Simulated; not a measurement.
# BP (F-43m): V_B, q = +1, part 2 of 2

One charge state (+1) of a vacancy in BP (F-43m), run in a cell of 54 host atoms with 1 B taken out.

Plane-wave PAW DFT, r2SCAN; relaxation and single points of a defect supercell at fixed charge in a uniform background.

So far: The starting structure; Geometry, r2SCAN.

## 3. Levels and charges at this geometry

Level of this step: plane-wave PAW DFT, r2SCAN; single point of a charged defect supercell on the structure relaxed with r2SCAN; PAW set soft_1.

This run also reports how far each state near the gap is spread, and the spin density at the nuclei.

Contents of qp1_M2.point/input.yaml:

```yaml
crystal:
  checkpoint: "../qp1_M2.relax.run"
  host: checkpoint
total_charge: 1
basis:
  ecutwfc: 500
  xc_grid: 2
hamiltonian:
  xc: r2scan
  pseudopotentials: { kind: paw, paw: { folder: soft_1 } }
kpoints:
  mp_grid: { grid: [2, 2, 2], shift: [0.5, 0.5, 0.5] }
magnetization:
  spin_polarized: true
  initial_magnetization: 2
  spin_locking: { lock_magnetization: hard }
scf:
  occupations: { method: fixed }
  max_iter: 100
output:
  forces: true
  eigenvalues: true
  charged_corrections:
    epsilon: 9.31
    static_epsilon: 9.42
    defect_position: [0.666667, 0.333333, 0.666667]
  eigenstates: { localisation: true }
  populations: true
  efg: {}
checkpoint:
  read: "../qp1_M2.relax.run"
  write: "../qp1_M2.point.run"
  compress: false
  write_wavefunctions: false
  write_every: 100000
```

Run with:

```console
$ dft run input.yaml --threads 4 --pin off --max-ram 7536MiB --backend cpu --events-out ev --progress --plain --runs-dir out
```

Numbers of over 12 decimals in the logs are rounded to 6 here.

The log of the run:

```text
[...]
crystal.checkpoint: the structure is that of <dir>, a `relax` run, at its step 5: its result, under r2scan at a charge of 1 e; 53 atoms read, 0 with a starting moment; crystal.structure_sha256 for this input is
[...]
Crystal: 53 atoms, lattice volume = 658.912 Å³
Basis set: ecut = 500 eV, 16625 PW (Γ), exchange–correlation on 144×144×144 points (8 copies of the dense FFT grid, shifted against one another)
Bands: 160, of which v1, the nominal top of the filled ones, is band 106 counted from 1 (105 counted from 0)
Symmetry: 1 space group operations
[...]
k-points: 4 of 8 (time reversal used)
[...]
Stability of the state it starts from, as read at its close in the collinear treatment: not read, because the mixer in use, unlike msr1, does not test its closes by its own steps (another_mixer); its run was given moments
Starting moments: Σ|m| = 2 μB on 53 of 53 sites; this step starts from the density that it was given
[...]
SCF iter   1: F=—  HF=-24597.608747 eV  |F-HF|=—  |Δ(HF+E_count)|=         —  Δρ=4.38e-7 (↑4.38e-7 ↓4.27e-7)  dr2=4.74e-9  dr2_τ=2.07e-11  dr2_m=3.07e-11  M=2.000 μB ∫|m|=2.177 μB  β_m=1.20  ethr=7.09e-12  ⟨swp⟩=3.5  Hψ=3006  notcnv=0
[...]
SCF iter   2: F=-24597.608747 eV  HF=-24597.608747 eV  |F-HF|=1.41e-9  |Δ(HF+E_count)|=   1.16e-9  Δρ=3.38e-7 (↑3.38e-7 ↓3.29e-7)  dr2=2.87e-9  dr2_τ=1.13e-11  dr2_m=8.04e-12  M=2.000 μB ∫|m|=2.177 μB  ethr=2.23e-12  ⟨swp⟩=2.0  Hψ=2055  notcnv=0
SCF 1 converged in 2 iterations: F = -24597.608747 eV  dr2 = 2.87e-9
[...]
this state was not tested for a lower state beside it, because the mixer in use, unlike msr1, does not test its closes by its own steps (another_mixer; see scf.mixing.algorithm and scf.lower_state_search)
SCF converged after 2 iterations
Magnetization: 2.0000 μB (107.0000 up, 105.0000 down)
Absolute magnetization: 2.1813 μB (∫|ρ↑−ρ↓|, with the PAW one-centre terms)
[...]
Per-site moments (μB) at R_I (Å): [(-3.638601366503319e-5, 0.820320), (0.018673, 0.819346), (9.088124529195424e-5, 0.820590), [... 50 left out ...]
Free energy (F): -24597.608747 eV
[...]
Internal energy: -24597.608747 eV  (E = F + TS)
E sigma→0 (E₀):  -24597.608747 eV
Fermi energy:    8.502773 (↑ 8.843294, ↓ 7.929300) eV
[...]
--- Forces (eV/Å), atoms counted from 1 ---
  atom   1  B      0.00120844    -0.00085619    -0.00054490
  atom   2  P     -0.00233218     0.00477606     0.00102142
  [... 2 atoms left out ...]
  atom   5  B     -0.00421160     0.00337378     0.00284037
  [... 3 atoms left out ...]
  atom   9  B      0.00218078    -0.00020567    -0.00156828
  [... 1 atom left out ...]
  atom  11  B     -0.00119944    -0.00104978    -0.00058304
  [... 10 atoms left out ...]
  atom  22  P      0.00059517     0.00122464     0.00664320
  [... 1 atom left out ...]
  atom  24  P     -0.00145849     0.00252302     0.00179611
  [... 3 atoms left out ...]
  atom  28  P      0.00510552    -0.00389967    -0.00157951
  [... 6 atoms left out ...]
  atom  35  B      0.00084075    -0.00035942     0.00309799
  [... 4 atoms left out ...]
  atom  40  P      0.00173041     0.00330554    -0.00488125
  [... 9 atoms left out ...]
  atom  50  B      0.00124617     0.00028551    -0.00206303
  [... 1 atom left out ...]
  atom  52  B      0.00183989    -0.00183413     0.00238370
  [... 1 atom left out ...]
  max |Σ_I F_I| component: 3.67e-3 eV/Å
--- PAW observables at the nuclei: V_zz in 10²¹ V/m², potentials from the cell's mean, atoms counted from 1 ---
  [... 8 lines on atoms farther from the defect left out ...]
  atom   5  B  V_zz =    +0.459923   η = 0.2137   by run symmetry: allowed
            electrostatic potential = -324.543172 V   contact ρ = 485.149390 e/Å³   contact ρ_s (e/Å³): all electrons +0.023773, valence +0.019819
  [... 6 lines on atoms farther from the defect left out ...]
  atom   9  B  V_zz =    +0.368082   η = 0.1482   by run symmetry: allowed
[...]
atom  11  B  V_zz =    +0.289721   η = 0.1802   by run symmetry: allowed
[...]
atom  22  P  V_zz =    +1.663282   η = 0.1982   by run symmetry: allowed
[...]
atom  24  P  V_zz =    +4.662620   η = 0.0893   by run symmetry: allowed
[...]
atom  28  P  V_zz =    +6.249918   η = 0.0443   by run symmetry: allowed
[...]
atom  35  B  V_zz =    +0.455197   η = 0.2160   by run symmetry: allowed
[...]
atom  40  P  V_zz =    +6.465077   η = 0.0372   by run symmetry: allowed
[...]
atom  50  B  V_zz =    +0.352827   η = 0.1390   by run symmetry: allowed
[...]
atom  52  B  V_zz =    +0.280772   η = 0.1691   by run symmetry: allowed
[...]
--- Charged-cell corrections in eV (Makov–Payne, q = +1.000 e, ε = 9.310 of the electrons, 9.420 with the ions) ---
[...]
E_corr1          = +0.256686  (monopole, q²α_M/2εL)
  F Makov-Payne    = n/a  (the rows are of the electrons' constant alone; dft place-levels tells what screens the charge)
[...]
--- Band table (eV; the first three rows and the last of 8) ---
[...]
[... further k-points left out ...]
--- Löwdin populations: 53 sites ---
  site symbol       q [e]    m [muB]
     0      B      3.5900    -0.0005
     1      P      4.3005     0.0362
  [... 2 atoms left out ...]
     4      B      3.5765    -0.0066
  [... 3 atoms left out ...]
     8      B      3.5818     0.0046
  [... 1 atom left out ...]
    10      B      3.5867     0.0211
  [... 10 atoms left out ...]
    21      P      4.5193     0.5789
  [... 1 atom left out ...]
    23      P      4.4660     0.4248
  [... 3 atoms left out ...]
    27      P      4.4457     0.2916
  [... 6 atoms left out ...]
    34      B      3.5763    -0.0075
  [... 4 atoms left out ...]
    39      P      4.4422     0.2735
  [... 9 atoms left out ...]
    49      B      3.5822     0.0051
  [... 1 atom left out ...]
    51      B      3.5868     0.0207
  [... 1 atom left out ...]
  spilling = 0.008123 (of n_electrons = 212.000000)
```

The job ended after 55 s (4 threads of Arm Neoverse V1, shared host; peak memory 3 GiB).

From eigenstates.tsv, first k-point; energies on the run's zero. The participation number counts the atoms that a state is spread over, of 53; bands count from 0.

| spin | band | energy (eV) | occupation | participation | largest share on | share |
| --- | --- | --- | --- | --- | --- | --- |
| down | 99 | 6.949 | 1.00 | 46.0 | B25 | 0.03 |
| down | 100 | 7.183 | 1.00 | 45.8 | P46 | 0.04 |
| down | 101 | 7.192 | 1.00 | 45.5 | P30 | 0.03 |
| down | 102 | 7.276 | 1.00 | 43.9 | P47 | 0.04 |
| down | 103 | 7.922 | 1.00 | 42.3 | P40 | 0.04 |
| down | 104 | 7.929 | 1.00 | 42.8 | P24 | 0.04 |
| down | 105 | 9.095 | 0.00 | 5.7 | P22 | 0.39 |
| down | 106 | 9.361 | 0.00 | 8.6 | P40 | 0.23 |
| down | 107 | 9.467 | 0.00 | 7.6 | P24 | 0.33 |
| down | 108 | 10.457 | 0.00 | 50.7 | P44 | 0.03 |
| down | 109 | 10.466 | 0.00 | 50.9 | P24 | 0.03 |
| up | 101 | 7.150 | 1.00 | 44.3 | P30 | 0.04 |
| up | 102 | 7.180 | 1.00 | 39.0 | P22 | 0.05 |
| up | 103 | 7.809 | 1.00 | 37.0 | P24 | 0.08 |
| up | 104 | 7.829 | 1.00 | 37.7 | P40 | 0.06 |
| up | 105 | 8.177 | 1.00 | 8.0 | P22 | 0.32 |
| up | 106 | 8.843 | 1.00 | 11.9 | P24 | 0.24 |
| up | 107 | 8.924 | 0.00 | 11.2 | P40 | 0.20 |
| up | 108 | 10.423 | 0.00 | 51.5 | P8 | 0.03 |
| up | 109 | 10.424 | 0.00 | 51.4 | P44 | 0.03 |
| up | 110 | 10.426 | 0.00 | 51.8 | P18 | 0.03 |
| up | 111 | 10.699 | 0.00 | 48.3 | P51 | 0.03 |

Under r2SCAN at the first k-point of a 2×2×2 shifted mesh, the highest filled state is spin up, spread over 12 of 53 atoms, and the lowest empty one, 0.08 eV above it, is spin up, spread over 11 of 53 atoms.

Valence electrons by atom (Löwdin), nearest atoms first, with the excess over far atoms of the same element, which can also hold differences between inequivalent host sites (the log counts sites from 0):

| atom | distance from the centre (Å) | electrons | excess |
| --- | --- | --- | --- |
| P22 | 2.09 | 4.519 | 0.210 |
| P24 | 2.10 | 4.466 | 0.157 |
| P28 | 2.11 | 4.446 | 0.137 |
| P40 | 2.11 | 4.442 | 0.133 |
| B5 | 3.24 | 3.576 | -0.013 |
| B35 | 3.24 | 3.576 | -0.014 |
| B52 | 3.25 | 3.587 | -0.003 |
| B11 | 3.25 | 3.587 | -0.003 |

The largest moments in the atoms' spheres: P22 0.20, P24 0.14, P28 0.10, P40 0.10, P20 0.03, P34 0.03 μB.

Contact couplings A = (2/3) μ0 ge μB gN μN ρs / (2S h), for each element's most abundant magnetic isotope:

| atom | isotope | distance from the centre (Å) | contact spin density (e/Å³) | A (MHz) |
| --- | --- | --- | --- | --- |
| P22 | 31P | 2.09 | 2.79 | 374.1 |
| P24 | 31P | 2.10 | 1.92 | 257.3 |
| P28 | 31P | 2.11 | 1.43 | 191.3 |
| P40 | 31P | 2.11 | 1.36 | 181.9 |
| P20 | 31P | 5.02 | 0.599 | 80.3 |
| P34 | 31P | 5.02 | 0.551 | 73.9 |
| P4 | 31P | 5.02 | 0.544 | 73.0 |
| P32 | 31P | 5.01 | 0.522 | 70.1 |
| P2 | 31P | 5.01 | 0.520 | 69.8 |
| P16 | 31P | 5.02 | 0.502 | 67.4 |

From the caveats of place-levels on the r2SCAN run of this state at a 2×2×2 shifted mesh, each cut to its opening words:

- charge +1 (2 μB): it parts from the run at its places by a charge that spreads by about 1.4 Å along one vector (1.4 Å or more is wide), by its potential at epsilon 9.31, taken [...]
- charge +1 (2 μB): its alignment with the host at atomic sites is doubtful: the mean over the far sites moves by -0.1609 eV from their farther parts to their nearer, more than [...]
- charge +1 (2 μB): its moments are held at its close (magnetization.spin_locking), by a field of 0.140 eV a Bohr magneton, and its energy and levels are of the state that this [...]
- charge +1 (2 μB): filled levels lie above empty ones at the fixed electron count
- charge +1 (2 μB): flagged: stability check not made

## 4. What came out

```json
{
 "charge": "+1",
 "total moment": "2.00 μB, locked in the input",
 "energy over the lowest state of this charge, uncorrected": "0.47 eV",
 "energy gained in the first finished relaxation of this state as set up": "1.42 eV, from the randomly displaced start",
 "largest displacement from the ideal sites": "0.12 Å",
 "atoms nearest to the centre": "P 2.09, P 2.10, P 2.11, P 2.11, B 3.24, B 3.24, B 3.25, B 3.25, B 3.25, B 3.25, B 3.25, B 3.25, B 3.25, B 3.26 Å",
 "correction by place-levels, image charge and alignment (r2SCAN)": "-0.06 eV",
 "highest filled state at the first k-point": "spin up, spread over 12 of 53 atoms",
 "lowest empty state at the first k-point": "0.08 eV above it, spin up, spread over 11 of 53 atoms",
 "largest contact hyperfine coupling": "374 MHz (31P, P22)"
}
```

**Reading.** At charge +1 the cell relaxes by 1.42 eV from its start (a figure that depends in part on that start) in its first finished relaxation; after the last one (r2SCAN) atoms stand up to 0.12 Å from the ideal sites; at the first k-point the highest filled state is spread over 12 of 53 atoms and the lowest empty one lies 0.08 eV above it. place-levels (r2SCAN) holds charge +1 at 0 μB (lowest) and 2 μB (0.48 eV over the lowest), and puts (+1/0) at 0.28 eV above the valence top, with a gap of 1.47 eV. Another run of this charge, with another spin or start, lies 0.47 eV lower under r2SCAN at a 2×2×2 shifted mesh, so this is not the ground state. The energy fell by 1.417 eV from the randomly displaced start; against the sites as typed, P40 ends farthest off, by 0.12 Å, once the mean shift is taken out. Keep in mind: r2SCAN makes the gap too small and tends to spread out bound carriers.

[Logs are printed without paths, hosts, clocks, repeated set-up lines and the standing remarks that a program may print on its own settings, such as how far it seeks lower states.]

[Hosts, paths, dates, database ids (printed as entryN), source tags and the programs' standing remarks are cut or masked in the printed files.]

[A defect's name tells the site on which it was built; relaxed atoms can leave that site.]

[For some hosts the program warned that the k-mesh of the response run may be too coarse for force constants and the static dielectric constant; such warnings are not shown here.]
